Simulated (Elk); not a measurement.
# K2S (Fm-3m): optical spectra by all-electron TDDFT kernels and BSE

Can a cheap TDDFT kernel stand in for the Bethe-Salpeter equation in K2S (Fm-3m)?

Method: PBE with a scissors shift, linear response and BSE, all-electron APW+lo, in Elk 11.2.3 (patched build).

Report form: the programs' logs are mostly left out.

## 1. The starting structure

It takes space group Fm-3m (No. 225, cubic). The conventional cell has a = 7.391 Å, b = 7.391 Å, c = 7.391 Å, α = 90.00°, β = 90.00°, γ = 90.00°. Nearest to K lie 4 S at 3.20 Å. S has 8 K at 3.20 Å nearest. Farther neighbours and most contacts between anions are not listed.

The cell and positions come from the Crystallography Open Database and are kept as given unless a step says otherwise.

## 2. Ground state

Input file elk.in:

```
tasks
  0

xctype
  20

rgkmax
  8.5

gmaxvr
  18.0

lmaxapw
  10

lmaxo
  8

nxlo
  2

lorbcnd
  .true.

autolinengy
  .true.

tshift
  .false.

ngridk
  6 6 6

swidth
  0.0005

maxscl
  80

sppath
  './'

avec
  -0.0000000000 6.9834828936 6.9834828936
  6.9834828936 -0.0000000000 6.9834828936
  6.9834828936 6.9834828936 -0.0000000000

atoms
  2
  'K.in'
  2
  0.2500000000 0.2500000000 0.2500000000
  0.7500000000 0.7500000000 0.7500000000
  'S.in'
  1
  0.0000000000 0.0000000000 0.0000000000
```

Run with:

```bash
> OMP_NUM_THREADS=4 elk > log
```

Run time: 25 s. Hardware: 4 threads of Arm Neoverse V1, shared host; peak memory 0.33 GiB; 79 s of CPU time.

Gap 2.40 eV, least direct gap 2.60 eV on this mesh.

## 3. TB09 potential

elk.in: that of step 2 with these lines changed.

```diff
@@ -4,3 +4,3 @@
 xctype
-  20
+  100 208 12
 
@@ -18,9 +18,3 @@
 
-nxlo
-  2
-
 lorbcnd
-  .true.
-
-autolinengy
   .true.
@@ -37,3 +31,15 @@
 maxscl
-  80
+  200
+
+mixtype
+  1
+
+epspot
+  1.e-5
+
+epsengy
+  1.0
+
+beta0
+  0.05
```

Run with:

```bash
> OMP_NUM_THREADS=4 elk > log
```

Elapsed: 7.2 min, on 4 threads; peak memory 0.33 GiB.

Gap 4.98 eV, least direct gap 5.13 eV on this mesh. The potential's own target was not met, but the gap had settled. The shift taken is 2.527 eV.

## 4. Shifted mesh for spectra

Spectra converge faster on a mesh shifted off the symmetry points, so the states are solved again there.

elk.in: that of step 3 with these lines changed.

```diff
@@ -4,3 +4,3 @@
 xctype
-  100 208 12
+  20
 
@@ -18,3 +18,9 @@
 
+nxlo
+  2
+
 lorbcnd
+  .true.
+
+autolinengy
   .true.
@@ -25,3 +31,3 @@
 ngridk
-  6 6 6
+  2 2 2
 
@@ -31,15 +37,9 @@
 maxscl
-  200
+  80
 
-mixtype
-  1
+vkloff
+  0.05 0.15 0.25
 
-epspot
-  1.e-5
-
-epsengy
-  1.0
-
-beta0
-  0.05
+nempty
+  10
```

Run with:

```bash
> OMP_NUM_THREADS=4 elk > log
```

The job ended after 17 s (4 threads; peak memory 0.33 GiB; 48 s of CPU time).

Gap 2.65 eV, least direct gap 2.83 eV on this mesh.

## 5. Independent particles

The simplest spectrum: a sum over transitions, no local fields.

elk.in: that of step 4 with these lines changed.

```diff
@@ -1,3 +1,4 @@
 tasks
-  0
+  120
+  121
 
@@ -33,8 +34,2 @@
 
-swidth
-  0.0005
-
-maxscl
-  80
-
 vkloff
@@ -44,2 +39,20 @@
   10
+
+swidth
+  0.00551
+
+scissor
+  0.09286
+
+gmaxrf
+  2.5
+
+wplot
+  282 100 0
+  0.0 0.5192
+
+optcomp
+  1 1
+  2 2
+  3 3
```

Run with:

```bash
> OMP_NUM_THREADS=4 elk > log
```

Wall time 1.4 s (4 threads); peak memory 0.22 GiB.

ε(0) = 2.95, tallest peak 8.29 at 7.92 eV.

## 6. RPA with local fields

Local fields come in through the Hartree kernel.

elk.in: that of step 5 with these lines changed.

```diff
@@ -1,4 +1,3 @@
 tasks
-  120
-  121
+  320
 
@@ -47,3 +46,3 @@
 gmaxrf
-  2.5
+  1.5
 
@@ -57,2 +56,5 @@
   3 3
+
+fxctype
+  1
```

Run with:

```bash
> OMP_NUM_THREADS=4 elk > log
```

The job ended after 3.5 s (4 threads; peak memory 0.28 GiB).

ε(0) = 2.54, tallest peak 5.39 at 8.02 eV.

## 7. Bootstrap kernel

The bootstrap kernel is long-ranged and tied to the screening, and can bind an exciton.

elk.in: that of step 6 with these lines changed.

```diff
@@ -58,3 +58,3 @@
 fxctype
-  1
+  210
```

Run with:

```bash
> OMP_NUM_THREADS=4 elk > log
```

Wall time 4.7 s (4 threads); peak memory 0.28 GiB.

ε(0) = 2.97, tallest peak 7.70 at 5.21 eV.

## 8. Adiabatic LDA kernel

A local kernel lacks the 1/q² term that binds excitons in a solid.

elk.in: that of step 7 with these lines changed.

```diff
@@ -58,3 +58,3 @@
 fxctype
-  210
+  3
```

Run with:

```bash
> OMP_NUM_THREADS=4 elk > log
```

The job ended after 7.7 s (4 threads; peak memory 0.28 GiB).

ε(0) = 2.67, tallest peak 5.72 at 7.97 eV.

## 9. Inverse dielectric matrix

The static inverse dielectric matrix screens the electron-hole attraction in the next steps.

elk.in: that of step 8 with these lines changed.

```diff
@@ -1,3 +1,3 @@
 tasks
-  320
+  180
 
@@ -46,3 +46,3 @@
 gmaxrf
-  1.5
+  2.5
 
@@ -56,5 +56,2 @@
   3 3
-
-fxctype
-  3
```

Run with:

```bash
> OMP_NUM_THREADS=4 elk > log
```

Elapsed: 14 s, on 4 threads; peak memory 0.26 GiB; 52 s of CPU time.

## 10. BSE

Light makes an electron and a hole together. The Bethe-Salpeter equation adds their screened attraction and their exchange, in a window of bands around the gap.

elk.in: that of step 9 with these lines changed.

```diff
@@ -1,3 +1,5 @@
 tasks
-  180
+  185
+  186
+  187
 
@@ -57,2 +59,8 @@
 
+nvbse
+  4
+
+ncbse
+  4
+
 sppath
```

Run with:

```bash
> OMP_NUM_THREADS=4 elk > log
```

Elapsed: 4.4 s, on 4 threads; peak memory 0.27 GiB; 15 s of CPU time.

ε(0) = 2.56, tallest peak 6.68 at 3.81 eV; lowest state 3.814 eV.

The ε₂, BSE has structure finer than the step of the table below, so its rows give means over 0.5 eV, whole bins alone (the curve runs from 0 to 14.1 eV). Peaks (eV: height): 3.81: 6.68, 4.71: 2.22, 5.41: 3.90, 6.26: 6.52.

Broadening 0.15 eV; scissors 2.53 eV from TB09; shifted mesh; transition window only; mean of xx, yy and zz. Limits: finite bands, cutoff and mesh; coarse k mesh; exciton not shown settled in the k mesh. Table of ε₂, BSE by photon energy; means over each step:

| photon energy (eV) | ε₂, BSE |
| --- | --- |
| 0.5 | 0.0104 |
| 1.0 | 0.0226 |
| 1.5 | 0.0395 |
| 2.0 | 0.0671 |
| 2.5 | 0.124 |
| 3.0 | 0.298 |
| 3.5 | 1.87 |
| 4.0 | 4.12 |
| 4.5 | 1.41 |
| 5.0 | 1.53 |
| 5.5 | 2.80 |
| 6.0 | 3.53 |
| 6.5 | 4.94 |
| 7.0 | 2.08 |
| 7.5 | 1.34 |
| 8.0 | 0.440 |
| 8.5 | 0.147 |
| 9.0 | 0.129 |
| 9.5 | 0.0642 |
| 10.0 | 0.0389 |
| 10.5 | 0.0286 |
| 11.0 | 0.0223 |
| 11.5 | 0.0180 |
| 12.0 | 0.0150 |
| 12.5 | 0.0129 |
| 13.0 | 0.0126 |
| 13.5 | 0.0155 |

## 11. BSE, triplet (no exchange term)

elk.in: that of step 10 with these lines changed.

```diff
@@ -65,2 +65,5 @@
 
+hxbse
+  .false.
+
 sppath
```

Run with:

```bash
> OMP_NUM_THREADS=4 elk > log
```

Wall time 3.8 s (4 threads); peak memory 0.26 GiB.

The lowest triplet lies at 3.708 eV; without spin-orbit coupling triplets are dark, so no spectrum is read.

## 12. BSE, no direct term

elk.in: that of step 11 with these lines changed.

```diff
@@ -65,3 +65,3 @@
 
-hxbse
+hdbse
   .false.
```

Run with:

```bash
> OMP_NUM_THREADS=4 elk > log
```

Elapsed: 2.1 s, on 4 threads; peak memory 0.27 GiB.

ε(0) = 2.08, tallest peak 6.21 at 9.37 eV; lowest state 5.410 eV.

## 13. BSE, fewer transitions

elk.in: that of step 12 with these lines changed.

```diff
@@ -60,9 +60,6 @@
 nvbse
-  4
+  3
 
 ncbse
-  4
-
-hdbse
-  .false.
+  3
```

Run with:

```bash
> OMP_NUM_THREADS=4 elk > log
```

Elapsed: 3.4 s, on 4 threads; peak memory 0.26 GiB; 11 s of CPU time.

ε(0) = 2.47, tallest peak 6.58 at 3.81 eV; lowest state 3.816 eV.

## 14. BSE, beyond Tamm-Dancoff

elk.in: that of step 13 with these lines changed.

```diff
@@ -60,6 +60,9 @@
 nvbse
-  3
+  4
 
 ncbse
-  3
+  4
+
+bsefull
+  .true.
```

Run with:

```bash
> OMP_NUM_THREADS=4 elk > log
```

Wall time 6.3 s (4 threads); peak memory 0.27 GiB; 23 s of CPU time.

ε(0) = 2.57, tallest peak 6.74 at 3.81 eV; lowest state 3.813 eV.

## 15. BSE, another G cutoff than the screening file's

elk.in: that of step 14 with these lines changed.

```diff
@@ -48,3 +48,3 @@
 gmaxrf
-  2.5
+  3.5
 
@@ -64,5 +64,2 @@
   4
-
-bsefull
-  .true.
```

Run with:

```bash
> OMP_NUM_THREADS=4 elk > log
```

The job ended after 1.6 s (4 threads; peak memory 0.27 GiB).

The run stopped with an error after 1.6 s.

The program's words: Error(getcfgq): the file is not of this copy's label : EPSINV.OUT make it anew with this program

The fault put into this input: another G cutoff than the screening file's.

## 16. The spectra together

All on the shifted 2×2×2 mesh, broadened by 0.15 eV. Times are wall times on 4 threads of Arm Neoverse V1, shared host, good to a factor of about two. BSE times leave out the screening step.

| level | ε(0) | tallest peak (eV) | height | lowest state (eV) | binding (eV) | time |
| --- | --- | --- | --- | --- | --- | --- |
| independent particles | 2.95 | 7.92 | 8.29 | - | - | 1.4 s |
| RPA with local fields | 2.54 | 8.02 | 5.39 | - | - | 3.5 s |
| bootstrap kernel | 2.97 | 5.21 | 7.70 | - | - | 4.7 s |
| adiabatic LDA kernel | 2.67 | 7.97 | 5.72 | - | - | 7.7 s |
| BSE | 2.56 | 3.81 | 6.68 | 3.814 | 1.546 | 4.4 s |
| BSE, triplet (no exchange term) | - | - | - | 3.708 | 1.651 | 3.8 s |
| BSE, no direct term | 2.08 | 9.37 | 6.21 | 5.410 | -0.051 | 2.1 s |
| BSE, fewer transitions | 2.47 | 3.81 | 6.58 | 3.816 | 1.543 | 3.4 s |
| BSE, beyond Tamm-Dancoff | 2.57 | 3.81 | 6.74 | 3.813 | 1.547 | 6.3 s |

## 17. Results

```yaml
pbe_gap: 2.40 eV
tb09_gap: 4.98 eV (loop not fully converged; the shift rests on it)
lowest_exciton_bse: 3.81 eV (not settled in the k mesh)
kernel_nearest_to_bse: bootstrap kernel
```

Judged by the weight under ε₂ up to 1 eV above the direct gap, bootstrap kernel comes nearest to BSE (56 % of it); the others hold 37 % (independent particles), 33 % (adiabatic LDA kernel) and 29 % (RPA with local fields). BSE puts the lowest exciton at 3.81 eV, 1.55 eV under the least direct gap on this mesh; one mesh cell's Coulomb term is 1.73 eV, so the binding is not shown settled. Local fields lower ε(0) from 2.95 to 2.54. BSE gives 2.56 from its narrow window of bands, against 2.08 without the direct term. The variant «triplet (no exchange term)» moves the lowest state by −0.106 eV. The variant «no direct term» moves the lowest state by +1.596 eV. The variant «fewer transitions» moves the lowest state by +0.003 eV. The variant «beyond Tamm-Dancoff» moves the lowest state by under 1 meV. The mesh is coarse, so peak shapes are jagged and only trends between levels carry over. The shifted mesh breaks the symmetry, so axes that should agree can differ.

[Paths, hosts, dates, memory and timing lines, banners, echoed tables and standing remarks are left out of the program output.]

[Logs are printed without paths, hosts, clocks, repeated set-up lines and the standing remarks that a program may print on its own settings, such as how far it seeks lower states.]

[Runs of the session that timed out or met a known fault of the program may be left out.]

[Hosts, paths, dates, database ids (printed as entryN), source tags and the programs' standing remarks are cut or masked in the printed files.]
